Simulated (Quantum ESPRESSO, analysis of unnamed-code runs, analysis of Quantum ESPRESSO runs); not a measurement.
# Na-H pair in ZnO: local vibrational mode, PBE (Quantum ESPRESSO)

Aim: the local vibrational mode of the Na-H pair in ZnO, to be set beside the measurement. Set-up: PBE, GBRV 1.5 PBE, 72-site cell, PBE lattice, k: the zone centre alone. The model is a cell of 72 host atoms with Na put on another atom's site and H put in between. The frequencies come from force constants among the defect atom and its neighbours, with the masses of the isotopes named. A local or semilocal functional is the cheapest first rung.

Measured beforehand: O-H stretch, 1H: 3304 cm⁻¹ at 9 K, by FTIR absorption (“Critical increase in Na-doping facilitates acceptor band movements that yields ~180 meV shallow hole conduction in ZnO bulk crystals”, 2017, pmc:5341155). The runs below try to reproduce this.

Program: Quantum ESPRESSO 7.5. Level of theory: Quantum ESPRESSO plane-wave DFT, PBE, GBRV 1.5 PBE potentials; relaxation of all atoms of a defect supercell. Results are calculated unless marked as measured.

## (1) The structure

The cell holds 73 atoms: 35 Zn, 36 O, 1 Na and 1 H. Cell: a = 9.842 Å, b = 9.842 Å, c = 10.593 Å, α = 90.0°, β = 90.0°, γ = 120.0°. It derives from ZnO (space group P6_3mc). Nearest the centre at fractional (0.556, 0.444, 0.642): O39 at 0.51 Å, H73 at 1.49 Å, Na38 at 1.53 Å, Zn29 at 2.20 Å, Zn37 at 2.21 Å, Zn61 at 2.22 Å, O36 at 2.86 Å, O28 at 2.86 Å.

The host's primitive cell comes from a first run (Quantum ESPRESSO plane-wave DFT, PBE, GBRV 1.5 PBE potentials; relaxation of cell and atoms of a defect-free cell): vectors of 3.281, 3.281 and 5.297 Å. That is 12.34 Å³ an atom, 3.7 % over the diffraction cell's volume. The supercell is built on it.

## (2) Relaxation, charge 0

Every later number rests on the structure around the defect, so the atoms are relaxed at the host's lattice first.

Input file pw.in:

```
&CONTROL
  calculation = 'relax'
  prefix = 'pwscf'
  outdir = './tmp'
  pseudo_dir = './pseudo'
  tprnfor = .true.
  disk_io = 'low'
  nstep = 70
  forc_conv_thr = 0.00039
  etot_conv_thr = 0.0001
/
&SYSTEM
  ibrav = 0
  nat = 73
  ntyp = 4
  ecutwfc = 45
  ecutrho = 360
  nbnd = 467
  occupations = 'smearing'
  smearing = 'fd'
  degauss = 0.00073499
  nosym = .true.
/
&ELECTRONS
  conv_thr = 7d-08
  electron_maxstep = 100
  mixing_beta = 0.5
/
&IONS
  ion_dynamics = 'bfgs'
/
ATOMIC_SPECIES
Zn    65.3800 zn_pbe_v1.uspp.F.UPF
O     15.9990 o_pbe_v1.2.uspp.F.UPF
Na    22.9898 na_pbe_v1.5.uspp.F.UPF
H      1.0080 h_pbe_v1.4.uspp.F.UPF
CELL_PARAMETERS angstrom
   9.8424224608    0.0000000000    0.0000000000
  -4.9212112304    8.5237879669    0.0000000000
   0.0000000000    0.0000000000   10.5930620368
ATOMIC_POSITIONS crystal
Zn     0.1098942187    0.2233338675    0.2502156805
Zn     0.2229757421    0.1109341717    0.0017009207
O      0.2218618283    0.1126337716    0.1905050353
O      0.1088964995    0.2217716752    0.4393870727
Zn     0.1113325304    0.2206233545    0.7489836327
Zn     0.2222035362    0.1130744754    0.4995359299
O      0.2216615194    0.1109039742    0.6876844244
O      0.1124916696    0.2214533146    0.9388147499
Zn     0.1096280058    0.5541907998    0.2486449414
Zn     0.2212775855    0.4430733835   -0.0015246213
O      0.2244899301    0.4451779254    0.1892056267
O      0.1113406480    0.5571561413    0.4407911182
Zn     0.1096487475    0.5536604188    0.7489833074
Zn     0.2238601497    0.4466790824    0.4996763622
O      0.2216050285    0.4460250555    0.6890298700
O      0.1125236152    0.5553977859    0.9407925564
Zn     0.1108032099    0.8876977158    0.2515930358
Zn     0.2228514006    0.7761481721   -0.0002240171
O      0.2202663344    0.7762019340    0.1886338096
O      0.1103749240    0.8895889094    0.4380235623
Zn     0.1120041280    0.8905922132    0.7486905688
Zn     0.2220639108    0.7763866898    0.4985523532
O      0.2210379649    0.7762932312    0.6881132606
O      0.1090275129    0.8884678857    0.9401653504
Zn     0.4433491524    0.2231916639    0.2490935375
Zn     0.5562494262    0.1132757551    0.0006213778
O      0.5536439397    0.1111391226    0.1889139868
O      0.4454992597    0.2242885817    0.4386222648
Zn     0.4438695873    0.2230311853    0.7484676746
Zn     0.5549896879    0.1116955745    0.5016340481
O      0.5560276502    0.1129474411    0.6906162703
O      0.4457871705    0.2231658806    0.9410440046
Zn     0.4431699034    0.5556060822    0.2485378323
Zn     0.5533216287    0.4431218604   -0.0005564443
O      0.5575966578    0.4447305101    0.1888828550
O      0.4467527915    0.5569892045    0.4397336910
Zn     0.4436820942    0.5562006199    0.7484788216
Na     0.5548700383    0.4442267603    0.4981866016
O      0.5575317864    0.4446606146    0.6902386497
O      0.4421724277    0.5539191229    0.9394379890
Zn     0.4429092625    0.8887784250    0.2512792126
Zn     0.5532197041    0.7766848218    0.0001529689
O      0.5538407495    0.7763069714    0.1906722954
O      0.4433793530    0.8899723122    0.4402752850
Zn     0.4434523686    0.8888401377    0.7483287860
Zn     0.5558094792    0.7784794805    0.5017878797
O      0.5550288421    0.7756888374    0.6902291366
O      0.4423625054    0.8887845886    0.9394884540
Zn     0.7800409152    0.2238595818    0.2501545531
Zn     0.8866123641    0.1102293497    0.0003787311
O      0.8910468510    0.1120589321    0.1887852949
O      0.7760416357    0.2200636979    0.4390976633
Zn     0.7777240218    0.2226463133    0.7481480729
Zn     0.8881945884    0.1088765672    0.4995675007
O      0.8867004350    0.1105424082    0.6899911031
O      0.7762276149    0.2213011596    0.9409272954
Zn     0.7781786386    0.5548422060    0.2483332892
Zn     0.8907495266    0.4449715870   -0.0010990502
O      0.8910812534    0.4451103325    0.1900575572
O      0.7787996295    0.5578209415    0.4399973527
Zn     0.7780938896    0.5538386157    0.7506703641
Zn     0.8889269967    0.4448129814    0.4981288684
O      0.8897150586    0.4435412566    0.6907920249
O      0.7786316847    0.5540913942    0.9395879466
Zn     0.7779093806    0.8906375560    0.2489356340
Zn     0.8911543928    0.7784975158    0.0002954762
O      0.8869842418    0.7769751559    0.1884226563
O      0.7764097710    0.8895979636    0.4386933424
Zn     0.7779522828    0.8890258900    0.7518707420
Zn     0.8875628763    0.7759640597    0.4988557848
O      0.8906108998    0.7798047063    0.6902028816
O      0.7757270559    0.8873000316    0.9402698854
H      0.5571774641    0.4453012982    0.7832404974
K_POINTS gamma
```

Command:

```sh
OMP_NUM_THREADS=1 mpirun -n 4 pw.x -in pw.in > pw.out
```

Output:

```text
This program is part of the open-source Quantum ESPRESSO suite
     for quantum simulation of materials; please cite
         "P. Giannozzi et al., J. Phys.:Condens. Matter 21 395502 (2009);
         "P. Giannozzi et al., J. Phys.:Condens. Matter 29 465901 (2017);
         "P. Giannozzi et al., J. Chem. Phys. 152 154105 (2020);
          URL
     in publications or presentations arising from this work. More details at

     gamma-point specific algorithms are used

     Subspace diagonalization in iterative solution of the eigenvalue problem:
     one sub-group per band group will be used
     scalapack distributed-memory algorithm (size of sub-group:  2*  2 procs)

     --------------------
     sticks:   dense  smooth     PW     G-vecs:    dense   smooth      PW
     Min        2148    1066    266               172976    61166    7634
     Max        2149    1068    268               172980    61180    7644
     Sum        8593    4267   1069               691909   244687   30559

     Using Slab Decomposition

     bravais-lattice index     =            0
     lattice parameter (alat)  =      18.5995  a.u.
     unit-cell volume          =    5997.2583 (a.u.)^3
     number of atoms/cell      =           73
     number of atomic types    =            4
     number of electrons       =       926.00
     number of Kohn-Sham states=          467
     kinetic-energy cutoff     =      45.0000  Ry
     charge density cutoff     =     360.0000  Ry
     scf convergence threshold =      7.0E-08
     mixing beta               =       0.5000
     number of iterations used =            8  plain     mixing
     energy convergence thresh.=      1.0E-04
     force convergence thresh. =      3.9E-04
     Exchange-correlation=  SLA  PW   PBX  PBC
                           (   1   4   3   4   0   0   0)
     nstep                     =           70

     celldm(1)=  18.599483  celldm(2)=   0.000000  celldm(3)=   0.000000
     celldm(4)=   0.000000  celldm(5)=   0.000000  celldm(6)=   0.000000

     crystal axes: (cart. coord. in units of alat)
               a(1) = (   1.000000   0.000000   0.000000 )
               a(2) = (  -0.500000   0.866025   0.000000 )
               a(3) = (   0.000000   0.000000   1.076266 )

     reciprocal axes: (cart. coord. in units 2 pi/alat)
               b(1) = (  1.000000  0.577350 -0.000000 )
               b(2) = (  0.000000  1.154701  0.000000 )
               b(3) = (  0.000000 -0.000000  0.929139 )

     PseudoPot. # 1 for Zn read from file:
     zn_pbe_v1.uspp.F.UPF
     Pseudo is Ultrasoft, Zval = 20.0
     Generated by new atomic code, or converted to UPF format
     Using radial grid of  943 points,  6 beta functions with:
                l(1) =   0
                l(2) =   0
                l(3) =   1
                l(4) =   1
                l(5) =   2
                l(6) =   2
     Q(r) pseudized with  8 coefficients,  rinner =    1.100   1.100   1.100
                                                       1.100   1.100

     PseudoPot. # 2 for O  read from file:
     o_pbe_v1.2.uspp.F.UPF
     Pseudo is Ultrasoft + core correction, Zval =  6.0
     Generated by new atomic code, or converted to UPF format
     Using radial grid of  737 points,  5 beta functions with:
                l(1) =   0
                l(2) =   0
                l(3) =   1
                l(4) =   1
                l(5) =   2
     Q(r) pseudized with  8 coefficients,  rinner =    0.900   0.900   0.900
                                                       0.900   0.900

     PseudoPot. # 3 for Na read from file:
     na_pbe_v1.5.uspp.F.UPF
     Pseudo is Ultrasoft, Zval =  9.0
     Generated by new atomic code, or converted to UPF format
     Using radial grid of  819 points,  5 beta functions with:
                l(1) =   0
                l(2) =   0
                l(3) =   1
                l(4) =   1
                l(5) =   2
     Q(r) pseudized with  8 coefficients,  rinner =    1.250   1.250   1.250
                                                       1.250   1.250

     PseudoPot. # 4 for H  read from file:
     h_pbe_v1.4.uspp.F.UPF
     Pseudo is Ultrasoft, Zval =  1.0
     Generated by new atomic code, or converted to UPF format
     Using radial grid of  615 points,  2 beta functions with:
                l(1) =   0
                l(2) =   0
     Q(r) pseudized with  8 coefficients,  rinner =    0.700

     atomic species   valence    mass     pseudopotential
     Zn               20.00    65.38000     Zn( 1.00)
     O                 6.00    15.99900     O ( 1.00)
     Na                9.00    22.98980     Na( 1.00)
     H                 1.00     1.00800     H ( 1.00)

     No symmetry found

   Cartesian axes

     site n.     atom                  positions (alat units)
         1        Zn     tau(   1) = (  -0.0017727   0.1934128   0.2692986  )
         2        Zn     tau(   2) = (   0.1675087   0.0960718   0.0018306  )
         3        O      tau(   3) = (   0.1655449   0.0975437   0.2050340  )
         4        O      tau(   4) = (  -0.0019893   0.1920599   0.4728973  )
         5        Zn     tau(   5) = (   0.0010209   0.1910654   0.8061054  )
         6        Zn     tau(   6) = (   0.1656663   0.0979254   0.5376334  )
         7        O      tau(   7) = (   0.1662095   0.0960457   0.7401312  )
         8        O      tau(   8) = (   0.0017650   0.1917842   1.0104141  )
         9        Zn     tau(   9) = (  -0.1674674   0.4799433   0.2676080  )
        10        Zn     tau(  10) = (  -0.0002591   0.3837128  -0.0016409  )
        11        O      tau(  11) = (   0.0019010   0.3855354   0.2036355  )
        12        O      tau(  12) = (  -0.1672374   0.4825114   0.4744084  )
        13        Zn     tau(  13) = (  -0.1671815   0.4794840   0.8061051  )
        14        Zn     tau(  14) = (   0.0005206   0.3868354   0.5377845  )
        15        O      tau(  15) = (  -0.0014075   0.3862690   0.7415792  )
        16        O      tau(  16) = (  -0.1651753   0.4809886   1.0125428  )
        17        Zn     tau(  17) = (  -0.3330456   0.7687688   0.2707810  )
        18        Zn     tau(  18) = (  -0.1652227   0.6721640  -0.0002411  )
        19        O      tau(  19) = (  -0.1678346   0.6722106   0.2030201  )
        20        O      tau(  20) = (  -0.3344195   0.7704066   0.4714298  )
        21        Zn     tau(  21) = (  -0.3332920   0.7712755   0.8057900  )
        22        Zn     tau(  22) = (  -0.1661294   0.6723706   0.5365748  )
        23        O      tau(  23) = (  -0.1671087   0.6722897   0.7405927  )
[...]
atom    6 type  1   force =     0.00016367   -0.00000050   -0.00005918
     atom    7 type  2   force =     0.00009472    0.00005553   -0.00001159
     atom    8 type  2   force =     0.00006005    0.00001881   -0.00002197
     atom    9 type  1   force =     0.00003018    0.00018033    0.00004530
     atom   10 type  1   force =    -0.00011429   -0.00006043    0.00012289
     atom   11 type  2   force =     0.00005577    0.00005041   -0.00004191
     atom   12 type  2   force =    -0.00006879   -0.00004609   -0.00005529
     atom   13 type  1   force =    -0.00004127   -0.00009774   -0.00008272
     atom   14 type  1   force =     0.00006473    0.00015364    0.00007111
     atom   15 type  2   force =     0.00006672    0.00013116    0.00000675
     atom   16 type  2   force =     0.00000387   -0.00003855    0.00005201
[...]
Total force =     0.001423     Total SCF correction =     0.000052
     Energy error            =      5.6E-06 Ry
     Gradient error          =      4.2E-04 Ry/Bohr

     number of scf cycles    =  24
     number of bfgs steps    =  23

     energy             old  =  -17415.7619846066 Ry
     energy             new  =  -17415.7619902272 Ry

     CASE: energy            _new < energy            _old

     new trust radius        =       0.0007910964 bohr
     new conv_thr            =       0.0000000007 Ry

ATOMIC_POSITIONS (crystal)
Zn               0.1109226750        0.2222163514        0.2488453618
Zn               0.2208731571        0.1106808446       -0.0001201086
O                0.2212061472        0.1109904718        0.1869224888
O                0.1097343285        0.2216381609        0.4379361025
Zn               0.1091194383        0.2212820959        0.7493690495
Zn               0.2211364023        0.1100206798        0.4955797533
O                0.2192944095        0.1102885521        0.6871360175
O                0.1105777520        0.2220154954        0.9376777539
Zn               0.1108802082        0.5555418474        0.2488925361
Zn               0.2210091747        0.4436345970       -0.0000796687
O                0.2211805550        0.4437426845        0.1869377497
O                0.1111538907        0.5558985261        0.4369432542
Zn               0.1113646305        0.5560341808        0.7479663004
Zn               0.2210857937        0.4446733784        0.4954385914
O                0.2192303243        0.4424098531        0.6870243584
O                0.1109115306        0.5555865121        0.9367214269
[...]
NEW-OLD atomic charge density approx. for the potential

     Check: negative core charge=   -0.000002

     Self-consistent Calculation

     iteration #  1     ecut=    45.00 Ry     beta= 0.50
     Davidson diagonalization with overlap
     ethr =  1.00E-06,  avg # of iterations =  3.0

     Threshold (ethr) on eigenvalues was too large:
     Diagonalizing with lowered threshold

     Davidson diagonalization with overlap
     ethr =  8.44E-11,  avg # of iterations =  5.0

     total energy              =  -17415.76199265 Ry
     estimated scf accuracy    <       0.00000089 Ry

     iteration #  2     ecut=    45.00 Ry     beta= 0.50
     Davidson diagonalization with overlap
     ethr =  9.59E-11,  avg # of iterations =  3.0

     total energy              =  -17415.76199277 Ry
     estimated scf accuracy    <       0.00000023 Ry

     iteration #  3     ecut=    45.00 Ry     beta= 0.50
     Davidson diagonalization with overlap
     ethr =  2.46E-11,  avg # of iterations =  3.0

     total energy              =  -17415.76199282 Ry
     estimated scf accuracy    <       0.00000005 Ry

     iteration #  4     ecut=    45.00 Ry     beta= 0.50
     Davidson diagonalization with overlap
     ethr =  5.61E-12,  avg # of iterations =  3.0

     total energy              =  -17415.76199283 Ry
     estimated scf accuracy    <          3.5E-09 Ry

     iteration #  5     ecut=    45.00 Ry     beta= 0.50
     Davidson diagonalization with overlap
     ethr =  3.73E-13,  avg # of iterations =  3.0

     total energy              =  -17415.76199283 Ry
     estimated scf accuracy    <          8.5E-10 Ry

     iteration #  6     ecut=    45.00 Ry     beta= 0.50
     Davidson diagonalization with overlap
     ethr =  1.00E-13,  avg # of iterations =  3.0

     End of self-consistent calculation

          k = 0.0000 0.0000 0.0000 ( 15280 PWs)   bands (ev):

  -115.7214-115.7133-115.7080-115.6397-115.3933-115.3927-115.3917-115.3183
  -115.3181-115.3180-115.3139-115.3137-115.3128-115.3117-115.3114-115.3111
  -115.2916-115.2914-115.2142-115.2139-115.2136-115.1930-115.1929-115.1926
  -115.1853-115.1551-115.0833-115.0822-115.0819-115.0340-115.0339-115.0332
  -115.0331-115.0330-115.0329 -69.9854 -69.9763 -69.9704 -69.8904 -69.8824
[...]
5.9338   6.0169   6.2144   6.2674   6.2675   6.2865   6.3354   6.3359
     6.3423   6.3616   6.3620   6.4139   6.5865   6.5869   6.6731   6.7601
     6.7607   6.8043   6.8056   6.8138   6.8145   6.8166   6.8378   6.8520
     6.8521   6.8865   6.8876   6.9246   6.9345   6.9707   6.9768   6.9770
     7.0031   7.0270   7.0274   7.0404   7.0451   7.0453   7.1183   7.1768
     7.1824   7.1827   7.3204   7.3243   7.3251   7.3840   7.3843   7.4442
     7.5176   7.5195   7.6084   7.6088   7.6092   7.6683   7.6684   7.7775
     7.7778   7.7915   7.9192   7.9193   8.1037   8.2743   8.2745   8.9623
    11.5147  11.6187  12.2623

     the Fermi energy is     8.6069 ev

!    total energy              =  -17415.76199283 Ry
     estimated scf accuracy    <          1.0E-10 Ry
     smearing contrib. (-TS)   =      -0.00000000 Ry
     internal energy E=F+TS    =  -17415.76199283 Ry

     The total energy is F=E-TS. E is the sum of the following terms:
     one-electron contribution =  -14508.94942314 Ry
     hartree contribution      =    7625.71128507 Ry
     xc contribution           =   -1758.66548530 Ry
     ewald contribution        =   -8773.85836945 Ry

     convergence has been achieved in   6 iterations

     Forces acting on atoms (cartesian axes, Ry/au):

[...]
atom   66 type  1   force =     0.00008496    0.00008961    0.00008677
     atom   67 type  2   force =    -0.00003612   -0.00009753    0.00001181
     atom   68 type  2   force =     0.00003732    0.00009823   -0.00005536
     atom   69 type  1   force =     0.00001217    0.00000375    0.00010970
     atom   70 type  1   force =     0.00003636   -0.00014699    0.00000941
     atom   71 type  2   force =     0.00005492   -0.00010105    0.00006526
     atom   72 type  2   force =    -0.00003806   -0.00007700    0.00000134
     atom   73 type  4   force =    -0.00006169   -0.00008840    0.00008241

     Total force =     0.001003     Total SCF correction =     0.000047
     Energy error            =      2.6E-06 Ry
     Gradient error          =      3.0E-04 Ry/Bohr

     bfgs converged in  25 scf cycles and  24 bfgs steps
     (criteria: energy <  1.0E-04 Ry, force <  3.9E-04 Ry/Bohr)

     End of BFGS Geometry Optimization

     Final energy             =  -17415.7619928270 Ry

     File ./tmp/pwscf.bfgs deleted, as requested
Begin final coordinates

ATOMIC_POSITIONS (crystal)
[...]
Zn               0.8887586908        0.7785440953       -0.0001696489
O                0.8888157434        0.7785803729        0.1868778291
O                0.7779794782        0.8899288968        0.4379486267
Zn               0.7782453671        0.8904120752        0.7492534786
Zn               0.8900037687        0.7788998786        0.4953864545
O                0.8897237997        0.7807550808        0.6869624889
O                0.7776089873        0.8889783420        0.9375651381
H                0.5570382833        0.4458510000        0.8176043321
End final coordinates

=------------------------------------------------------------------------------=
   JOB DONE.
=------------------------------------------------------------------------------=
```

Wall time 34 min (4 MPI ranks of Arm Neoverse V2, shared host); peak memory 2.3 GiB; 2.3 h of CPU time.

(Continued in part 2 of 2.)

[Logs are printed without paths, hosts, clocks, repeated set-up lines and the standing remarks that a program may print on its own settings, such as how far it seeks lower states.]

[Hosts, paths, dates, database ids (printed as entryN), source tags and the programs' standing remarks are cut or masked in the printed files.]

[For some hosts the program warned that the k-mesh of the response run may be too coarse for force constants and the static dielectric constant; such warnings are not shown here.]
